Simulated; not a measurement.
## V_Cl in SrCl2 (Fm-3m), charge 0

How does the lattice of SrCl2 (Fm-3m) respond to V_Cl at charge 0, and which states lie at the filling edge? The model is a cell of 54 host atoms with 1 Cl taken out.

Calculated with an electronic-structure code; plane-wave PAW DFT, PBEsol; relaxation and single points of a defect supercell.

## (1) The starting structure

The cell holds 53 atoms: 18 Sr and 35 Cl. Its edges and angles: a = 9.769 Å, b = 14.653 Å, c = 14.653 Å, α = 60.0°, β = 60.0°, γ = 60.0°. It derives from SrCl2 (space group Fm-3m). Nearest the centre at fractional (0.625, 0.417, 0.417): Sr42 at 2.99 Å, Sr13 at 2.99 Å, Sr48 at 2.99 Å, Sr40 at 2.99 Å, Cl38 at 3.45 Å, Cl5 at 3.45 Å, Cl11 at 3.45 Å, Cl32 at 3.45 Å.

Known beforehand: the electronic dielectric constant, 3.02, and the static one, 7.80, from a response run on this crystal (DFPT, PBEsol) at that run's own cell.

The cell's shortest repeat is 9.8 Å.

The run is spin-polarised, with the moment locked to 1 μB.

## (2) Relaxation, PBEsol

Random displacements of about 0.05 Å break the site symmetry at the start, so that the relaxation can reach a distorted minimum if there is one. Forces are taken at one point at (¼, ¼, ¼). The electron count is odd, so at least one spin is unpaired; this run locks the moment at 1 μB.

The input, q0_M1.relax/input.yaml:

```yaml
crystal:
  lattice:
    - [0.0, 6.90765922, 6.90765922]
    - [10.36148883, 0.0, 10.36148883]
    - [10.36148883, 10.36148883, 0.0]
  atoms:
    - { symbol: Sr, position: [0.0, 0.0, 0.0] }
    - { symbol: Cl, position: [0.375, 0.25, 0.25] }
    - { symbol: Cl, position: [0.125, 0.08333333, 0.08333333] }
    - { symbol: Sr, position: [0.0, 0.0, 0.33333333] }
    - { symbol: Cl, position: [0.375, 0.25, 0.58333333] }
    - { symbol: Cl, position: [0.125, 0.08333333, 0.41666667] }
    - { symbol: Sr, position: [0.0, 0.0, 0.66666667] }
    - { symbol: Cl, position: [0.375, 0.25, 0.91666667] }
    - { symbol: Cl, position: [0.125, 0.08333333, 0.75] }
    - { symbol: Sr, position: [0.0, 0.33333333, 0.0] }
    - { symbol: Cl, position: [0.375, 0.58333333, 0.25] }
    - { symbol: Cl, position: [0.125, 0.41666667, 0.08333333] }
    - { symbol: Sr, position: [0.0, 0.33333333, 0.33333333] }
    - { symbol: Cl, position: [0.375, 0.58333333, 0.58333333] }
    - { symbol: Cl, position: [0.125, 0.41666667, 0.41666667] }
    - { symbol: Sr, position: [0.0, 0.33333333, 0.66666667] }
    - { symbol: Cl, position: [0.375, 0.58333333, 0.91666667] }
    - { symbol: Cl, position: [0.125, 0.41666667, 0.75] }
    - { symbol: Sr, position: [0.0, 0.66666667, 0.0] }
    - { symbol: Cl, position: [0.375, 0.91666667, 0.25] }
    - { symbol: Cl, position: [0.125, 0.75, 0.08333333] }
    - { symbol: Sr, position: [0.0, 0.66666667, 0.33333333] }
    - { symbol: Cl, position: [0.375, 0.91666667, 0.58333333] }
    - { symbol: Cl, position: [0.125, 0.75, 0.41666667] }
    - { symbol: Sr, position: [0.0, 0.66666667, 0.66666667] }
    - { symbol: Cl, position: [0.375, 0.91666667, 0.91666667] }
    - { symbol: Cl, position: [0.125, 0.75, 0.75] }
    - { symbol: Sr, position: [0.5, 0.0, 0.0] }
    - { symbol: Cl, position: [0.875, 0.25, 0.25] }
    - { symbol: Cl, position: [0.625, 0.08333333, 0.08333333] }
    - { symbol: Sr, position: [0.5, 0.0, 0.33333333] }
    - { symbol: Cl, position: [0.875, 0.25, 0.58333333] }
    - { symbol: Cl, position: [0.625, 0.08333333, 0.41666667] }
    - { symbol: Sr, position: [0.5, 0.0, 0.66666667] }
    - { symbol: Cl, position: [0.875, 0.25, 0.91666667] }
    - { symbol: Cl, position: [0.625, 0.08333333, 0.75] }
    - { symbol: Sr, position: [0.5, 0.33333333, 0.0] }
    - { symbol: Cl, position: [0.875, 0.58333333, 0.25] }
    - { symbol: Cl, position: [0.625, 0.41666667, 0.08333333] }
    - { symbol: Sr, position: [0.5, 0.33333333, 0.33333333] }
    - { symbol: Cl, position: [0.875, 0.58333333, 0.58333333] }
    - { symbol: Sr, position: [0.5, 0.33333333, 0.66666667] }
    - { symbol: Cl, position: [0.875, 0.58333333, 0.91666667] }
    - { symbol: Cl, position: [0.625, 0.41666667, 0.75] }
    - { symbol: Sr, position: [0.5, 0.66666667, 0.0] }
    - { symbol: Cl, position: [0.875, 0.91666667, 0.25] }
    - { symbol: Cl, position: [0.625, 0.75, 0.08333333] }
    - { symbol: Sr, position: [0.5, 0.66666667, 0.33333333] }
    - { symbol: Cl, position: [0.875, 0.91666667, 0.58333333] }
    - { symbol: Cl, position: [0.625, 0.75, 0.41666667] }
    - { symbol: Sr, position: [0.5, 0.66666667, 0.66666667] }
    - { symbol: Cl, position: [0.875, 0.91666667, 0.91666667] }
    - { symbol: Cl, position: [0.625, 0.75, 0.75] }
  host:
    repeats: [2, 3, 3]
    atoms:
      - { symbol: Sr, position: [0.0, 0.0, 0.0] }
      - { symbol: Cl, position: [0.75, 0.75, 0.75] }
      - { symbol: Cl, position: [0.25, 0.25, 0.25] }
basis:
  ecutwfc: 420
  xc_grid: 2
hamiltonian:
  xc: pbesol
kpoints:
  mp_grid: { grid: [1, 1, 1], shift: [0.25, 0.25, 0.25] }
magnetization:
  spin_polarized: true
  initial_magnetization: 1
  spin_locking: { lock_magnetization: hard }
scf:
  occupations: { method: fixed }
  max_iter: 80
output:
  forces: true
  charged_corrections:
    epsilon: 3.02
    static_epsilon: 7.8
    defect_position: [0.625, 0.416667, 0.416667]
relax:
  f_tol: 0.02
  max_steps: 80
  random_displacement: { amplitude: 0.05, seed: 420 }
checkpoint:
  write: "../q0_M1.relax.run"
  compress: false
  write_wavefunctions: true
  write_every: 100000
```

Started as:

```
> dft run input.yaml --threads 4 --pin off --max-ram 7536MiB --backend cpu --events-out ev --progress --plain --runs-dir out
```

Numbers of over 12 decimals in the logs are rounded to 6 here.

Log:

```text
[... repeated set-up lines and file paths are left out, and long positions are rounded to six places ...]
Engine: dft, aarch64-unknown-linux-gnu
Pseudopotentials: kind: paw
Pseudopotential: Sr, paw, valence charge 10, recommended cutoff 420 eV (normal), Sr.paw
Pseudopotential: Cl, paw, valence charge 7, recommended cutoff 420 eV (normal), Cl.paw
Functional definition: PBEsol
  exchange = pbesol_x
  correlation = pbesol_c
Crystal: 53 atoms, lattice volume = 1483.219 Å³
Basis set: ecut = 420 eV, 29085 PW (Γ), exchange–correlation on 144×200×200 points (8 copies of the dense FFT grid, shifted against one another)
Bands: 266, of which v1, the nominal top of the filled ones, is band 213 counted from 1 (212 counted from 0)
Symmetry: 1 space group operations
k-points: 1
Non-local potential: Sr, projectors of the file, l = 0: 3, l = 1: 2, l = 2: 2
Non-local potential: Cl, projectors of the file, l = 0: 2, l = 1: 2, l = 2: 2
PAW form: soft (Blöchl's): semilocal exchange-correlation on the pseudo side does not see the compensation charge
PAW frozen core: Sr, regenerated for the run's functional, and the local potential with it (the file was generated under x = pbe(κ = 0.804, μ = 0.219515), c = pbe(β = 0.066725))
PAW frozen core: Cl, regenerated for the run's functional, and the local potential with it (the file was generated under x = pbe(κ = 0.804, μ = 0.219515), c = pbe(β = 0.066725))
PAW one-centre angular grid: Sr, 110 points (default); XC on 64 Gauss nodes
PAW one-centre angular grid: Cl, 110 points (default); XC on 64 Gauss nodes
Initial density: superposition of atomic densities (chi_scale 0.1, normalization cell, long waves kept (reshape's long-wave potential 0.23 eV rms))
Starting moments: Σ|m| = 1 μB on 53 of 53 sites
Initial wavefunctions: pseudopotential atomic-orbital guess
Functional: x = pbesol(κ = 0.804, μ = 0.123457), c = pbesol(β = 0.046)
SCF iter   1: F=—  HF=-100141.482962 eV  |F-HF|=—  |Δ(HF+E_count)|=         —  Δρ=2.20e-2 (↑2.20e-2 ↓2.20e-2)  dr2=5.55e1  dr2_m=3.17e-2  M=1.000 μB ∫|m|=1.026 μB  β_m=0.30  ethr=3.10e-3  ⟨swp⟩=10.0  Hψ=2032  notcnv=0  defer=100
preconditioner: auto → Resta (q_TF=auto, 2.215 Å⁻¹)  ε∞=3.7  [insulator: Δε(μ)=1.289 eV  Ē_g=9.858 eV  n_scr=280 (ndim 8)  ℏωp=16.2 eV  f_vac=0.010  ε∞_Penn≈3.7]
spin=Collinear: Resta preconditioning applied to the charge; magnetization (m = ρ↑ − ρ↓) channel mixes plain (no charge-response kernel on spin).
SCF iter   2: F=—  HF=-100128.588963 eV  |F-HF|=—  |Δ(HF+E_count)|=    1.29e1  Δρ=1.35e-2 (↑1.34e-2 ↓1.35e-2)  dr2=2.32e1  dr2_m=1.80e-2  M=1.000 μB ∫|m|=1.048 μB  β_m=0.55  ethr=3.10e-3  ⟨swp⟩=5.0  Hψ=1126  notcnv=0  defer=101
SCF iter   3: F=—  HF=-100119.265061 eV  |F-HF|=—  |Δ(HF+E_count)|=    9.32e0  Δρ=3.41e-3 (↑3.39e-3 ↓3.41e-3)  dr2=1.43e0  dr2_m=5.83e-4  M=1.000 μB ∫|m|=1.039 μB  β_m=0.77  ethr=3.10e-3  ⟨swp⟩=6.5  Hψ=985  notcnv=0  defer=101
SCF iter   4: F=—  HF=-100119.106240 eV  |F-HF|=—  |Δ(HF+E_count)|=   1.59e-1  Δρ=1.25e-3 (↑1.25e-3 ↓1.21e-3)  dr2=1.38e-1  dr2_m=5.62e-5  M=1.000 μB ∫|m|=1.048 μB  β_m=0.86  ethr=3.36e-4  ⟨swp⟩=6.5  Hψ=1016  notcnv=0  defer=103
SCF iter   5: F=—  HF=-100119.135877 eV  |F-HF|=—  |Δ(HF+E_count)|=   2.96e-2  Δρ=2.79e-4 (↑2.79e-4 ↓2.71e-4)  dr2=8.69e-3  dr2_m=1.37e-5  M=1.000 μB ∫|m|=1.021 μB  β_m=0.93  ethr=3.24e-5  ⟨swp⟩=6.5  Hψ=847  notcnv=0  defer=103
SCF iter   6: F=—  HF=-100119.153970 eV  |F-HF|=—  |Δ(HF+E_count)|=   1.81e-2  Δρ=9.03e-5 (↑9.03e-5 ↓9.03e-5)  dr2=6.99e-4  dr2_m=2.18e-6  M=1.000 μB ∫|m|=1.019 μB  β_m=0.91  ethr=2.04e-6  ⟨swp⟩=6.5  Hψ=866  notcnv=0  defer=103
SCF iter   7: F=—  HF=-100119.155610 eV  |F-HF|=—  |Δ(HF+E_count)|=   1.64e-3  Δρ=2.60e-5 (↑2.50e-5 ↓2.60e-5)  dr2=5.17e-5  dr2_m=4.64e-7  M=1.000 μB ∫|m|=1.019 μB  β_m=0.96  ethr=1.64e-7  ⟨swp⟩=3.5  Hψ=778  notcnv=0  defer=103
SCF iter   8: F=—  HF=-100119.155856 eV  |F-HF|=—  |Δ(HF+E_count)|=   2.46e-4  Δρ=6.41e-6 (↑6.41e-6 ↓5.80e-6)  dr2=3.75e-6  dr2_m=1.64e-8  M=1.000 μB ∫|m|=1.019 μB  β_m=0.98  ethr=2.35e-9  ⟨swp⟩=5.5  Hψ=1761  notcnv=0
SCF iter   9: F=-100119.155867 eV  HF=-100119.155866 eV  |F-HF|=3.75e-7  |Δ(HF+E_count)|=   1.01e-5  Δρ=1.65e-6 (↑1.65e-6 ↓1.57e-6)  dr2=2.13e-7  dr2_m=5.29e-10  M=1.000 μB ∫|m|=1.019 μB  ethr=8.83e-10  ⟨swp⟩=2.0  Hψ=1687  notcnv=0
SCF 1 converged in 9 iterations: F = -100119.155867 eV  dr2 = 2.13e-7
  greatest PAW one-centre occupation: 0.987 electrons in one spin orbital (limit 2), on the Sr atom at site 39 (counted from 0), in its partial waves of l = 0
relax step   1: F+E_penalty+E_count = -100119.15586660 eV  Δ(F+E_penalty+E_count) = +0.000e0 eV  max|allowed force component| = 3.500e-1 eV/Å  Δτ_max = 0.0000 Å  (9 SCF iters, dr2 threshold 1.00e-5 eV, accepted)
[... the SCF cycles and remarks between the steps are left out from here to the last step ...]
relax step   2: F+E_penalty+E_count = -100119.38090460 eV  Δ(F+E_penalty+E_count) = -2.250e-1 eV  max|allowed force component| = 1.908e-1 eV/Å  Δτ_max = 0.1111 Å  (6 SCF iters, dr2 threshold 7.65e-6 eV, accepted)
relax step   3: F+E_penalty+E_count = -100119.42789045 eV  Δ(F+E_penalty+E_count) = -4.699e-2 eV  max|allowed force component| = 1.484e-2 eV/Å  Δτ_max = 0.0422 Å  (6 SCF iters, dr2 threshold 2.28e-6 eV, accepted)
iter 1 solved again at ethr=1.03e-10 eV; its pass at ethr=3.10e-3 eV (dr2=4.39e-7 eV) is discarded
SCF iter   1: F=—  HF=-100119.427890 eV  |F-HF|=—  |Δ(HF+E_count)|=         —  Δρ=2.31e-6 (↑2.28e-6 ↓2.31e-6)  dr2=4.39e-7  dr2_m=3.97e-10  M=1.000 μB ∫|m|=1.021 μB  β_m=0.30  ethr=1.03e-10  ⟨swp⟩=1.0  Hψ=1404  notcnv=0  defer=103
SCF iter   2: F=—  HF=-100119.427890 eV  |F-HF|=—  |Δ(HF+E_count)|=   7.82e-8  Δρ=1.54e-6 (↑1.53e-6 ↓1.54e-6)  dr2=2.19e-7  dr2_m=2.17e-10  M=1.000 μB ∫|m|=1.021 μB  β_m=0.62  ethr=1.03e-10  ⟨swp⟩=1.5  Hψ=441  notcnv=0  defer=103
SCF iter   3: F=-100119.427891 eV  HF=-100119.427891 eV  |F-HF|=4.64e-8  |Δ(HF+E_count)|=   2.60e-7  Δρ=4.10e-7 (↑4.10e-7 ↓4.00e-7)  dr2=1.86e-8  dr2_m=8.63e-12  M=1.000 μB ∫|m|=1.021 μB  ethr=2.35e-11  ⟨swp⟩=2.5  Hψ=1781  notcnv=0
SCF 4 converged in 3 iterations: F = -100119.427891 eV  dr2 = 1.86e-8
relax step   4: F+E_penalty+E_count = -100119.42789063 eV  Δ(F+E_penalty+E_count) = -1.807e-7 eV  max|allowed force component| = 1.481e-2 eV/Å  Δτ_max = 0.0000 Å  (3 SCF iters, accepted)
NSCF: frozen V_eff on 1 k-points
the band table was solved once a step of the walk had ended and its energy, with any forces and stress, was formed, with the checks that follow a solve (2743 applications of the Hamiltonian). They found nothing against the state; [...]
SCF converged after 3 iterations
Magnetization: 1.0000 μB (213.0000 up, 212.0000 down)
Absolute magnetization: 1.0197 μB (∫|ρ↑−ρ↓|, with the PAW one-centre terms)
Spin contamination: 0.0009 ħ² per cell (⟨S²⟩ above its minimum at these occupations)
Per-site moments (μB) at R_I (Å): [(0.000357355, 1.229563), (0.00405254, 1.231605), (0.00105042, 1.231441), [... 50 left out ...]
Free energy (F): -100119.427891 eV
Harris-Foulkes:  -100119.427891 eV  (|F-HF|=4.64e-8)
Internal energy: -100119.427891 eV  (E = F + TS)
E sigma→0 (E₀):  -100119.427891 eV
Fermi energy:    7.304662 (↑ 7.304662, ↓ 3.052315) eV
--- Per-component energies (eV) ---
  E_band       = -2599.129283
  E_kinetic    = 10058.940863
  E_local      = -21137.351805  (includes V_loc(G=0)·N_el)
  E_nonlocal   = 4671.672334
  E_hartree    = 5821.806074
  E_xc         = -6816.393800
  E_vxc        = -7178.443189  (∫ρ·V_xc dr)
  E_paw        = -70065.739445  (= ΣΔE_a)
  E_vpaw       = -657.562758  (= ΣTr[D̂ρ^β])
  E_aug_tail   = 0.003285  (compensation charges beyond the density's cutoff)
  E_ewald      = -22657.528775
  E_core_change = 5.163377  (= ΣΔE_core)
  E_smearing   = -0.000000  (= −TS)
  E_closure    = -0.000000  (closes the sum)
  Σ components = -100119.427891   (vs F -100119.427891, Δ=0.00e0)
--- Forces (eV/Å), atoms counted from 1 ---
  atom   1  Sr    -0.00384287    -0.01154000    -0.00708845
  atom   2  Cl    -0.00295340    -0.00026787    -0.00180453
  [... 2 atoms left out ...]
  atom   5  Cl    -0.00150718     0.00304663     0.00916361
  [... 5 atoms left out ...]
  atom  11  Cl    -0.00192583     0.00026049    -0.00565719
  [... 1 atom left out ...]
  atom  13  Sr     0.00560334    -0.00227267    -0.00916644
  atom  14  Cl     0.00106424    -0.00392876     0.00162018
  [... 14 atoms left out ...]
  atom  29  Cl     0.00821565     0.00516628    -0.00086716
  [... 2 atoms left out ...]
  atom  32  Cl    -0.00128706    -0.00839505    -0.00532554
  [... 5 atoms left out ...]
  atom  38  Cl    -0.00138003     0.00045289    -0.00158566
  [... 1 atom left out ...]
  atom  40  Sr     0.00125973     0.00260812     0.00870444
  [... 1 atom left out ...]
  atom  42  Sr    -0.01001940    -0.00685046    -0.00068463
  [... 5 atoms left out ...]
  atom  48  Sr    -0.01480957     0.00597263    -0.00698905
  [... 5 atoms left out ...]
  max |Σ_I F_I| component: 7.05e-6 eV/Å
--- Band table (eV) ---
  k-point 0 ↑: bands = ["-29.5012", "-29.4976", "-29.4933", "-29.4922", [... 258 left out ...] "10.4750", "10.5040", "10.5183", "10.5384"]
  k-point 0 ↓: bands = ["-29.5003", "-29.4967", "-29.4927", "-29.4916", [... 258 left out ...] "10.4902", "10.5196", "10.5338", "10.5534"]
--- Relaxed structure (4 steps of the walk, 4 accepted, 0 SCFs on fresh bases) ---
  F+E_penalty+E_count = -100119.42789063 eV   max|allowed force component| = 1.481e-2 eV/Å
  atoms:
    - { symbol: Sr, position: [0.000404, -0.000264, 0.000284] }
    - { symbol: Cl, position: [0.375172, 0.249803, 0.250021] }
    [... 2 atoms left out ...]
    - { symbol: Cl, position: [0.378043, 0.252270, 0.581390] }
    [... 5 atoms left out ...]
    - { symbol: Cl, position: [0.379045, 0.580676, 0.253025] }
    [... 1 atom left out ...]
    - { symbol: Sr, position: [-0.000733, 0.333363, 0.333650] }
    - { symbol: Cl, position: [0.379066, 0.580358, 0.580909] }
    [... 14 atoms left out ...]
    - { symbol: Cl, position: [0.871173, 0.252685, 0.252779] }
    [... 2 atoms left out ...]
    - { symbol: Cl, position: [0.871277, 0.252487, 0.580978] }
    [... 5 atoms left out ...]
    - { symbol: Cl, position: [0.870458, 0.580530, 0.253103] }
    [... 1 atom left out ...]
    - { symbol: Sr, position: [0.500105, 0.333260, 0.334103] }
    [... 1 atom left out ...]
    - { symbol: Sr, position: [0.500387, 0.333292, 0.666258] }
    [... 5 atoms left out ...]
    - { symbol: Sr, position: [0.499817, 0.666417, 0.333864] }
    [... 5 atoms left out ...]
```

It took 2.6 min on 4 threads of Arm Neoverse V1, shared host; peak memory 4.1 GiB; 10 min of CPU time.

The steps of the relaxation:

```tsv
step	energy less that of the first step (eV)	largest force component (eV/Å)
1	0.0000	0.3500
2	-0.2250	0.1908
3	-0.2720	0.0148
4	-0.2720	0.0148
```

The atoms that moved most (Å, from the sites as typed, ahead of the random displacement, the mean shift of all atoms taken out):

```tsv
atom	dx	dy	dz	length
Cl38	0.002	-0.001	-0.058	0.058
Cl11	0.003	0.058	0.003	0.058
Cl14	-0.057	0.001	0.000	0.057
Cl29	0.056	0.001	0.004	0.056
Cl32	0.000	-0.052	0.002	0.052
Cl5	0.002	-0.001	0.047	0.047
Cl21	-0.001	0.021	-0.021	0.029
Cl9	0.001	-0.018	0.015	0.024
```

The largest force component ends at 0.0148 eV/Å, within the tolerance of 0.02 eV/Å. The energy fell by 0.27 eV, counted from the randomly displaced start.

The atoms nearest to the centre after the run:

```tsv
atom	distance (Å)
Sr40	2.982
Sr13	2.985
Sr42	2.986
Sr48	2.988
Cl38	3.393
Cl11	3.395
Cl29	3.397
Cl14	3.398
Cl32	3.404
Cl5	3.409
```

(Part 1 of 2 ends here.)

[Logs are printed without paths, hosts, clocks, repeated set-up lines and the standing remarks that a program may print on its own settings, such as how far it seeks lower states.]

[Hosts, paths, dates, database ids (printed as entryN), source tags and the programs' standing remarks are cut or masked in the printed files.]

[A defect's name tells the site on which it was built; relaxed atoms can leave that site.]

[For some hosts the program warned that the k-mesh of the response run may be too coarse for force constants and the static dielectric constant; such warnings are not shown here.]
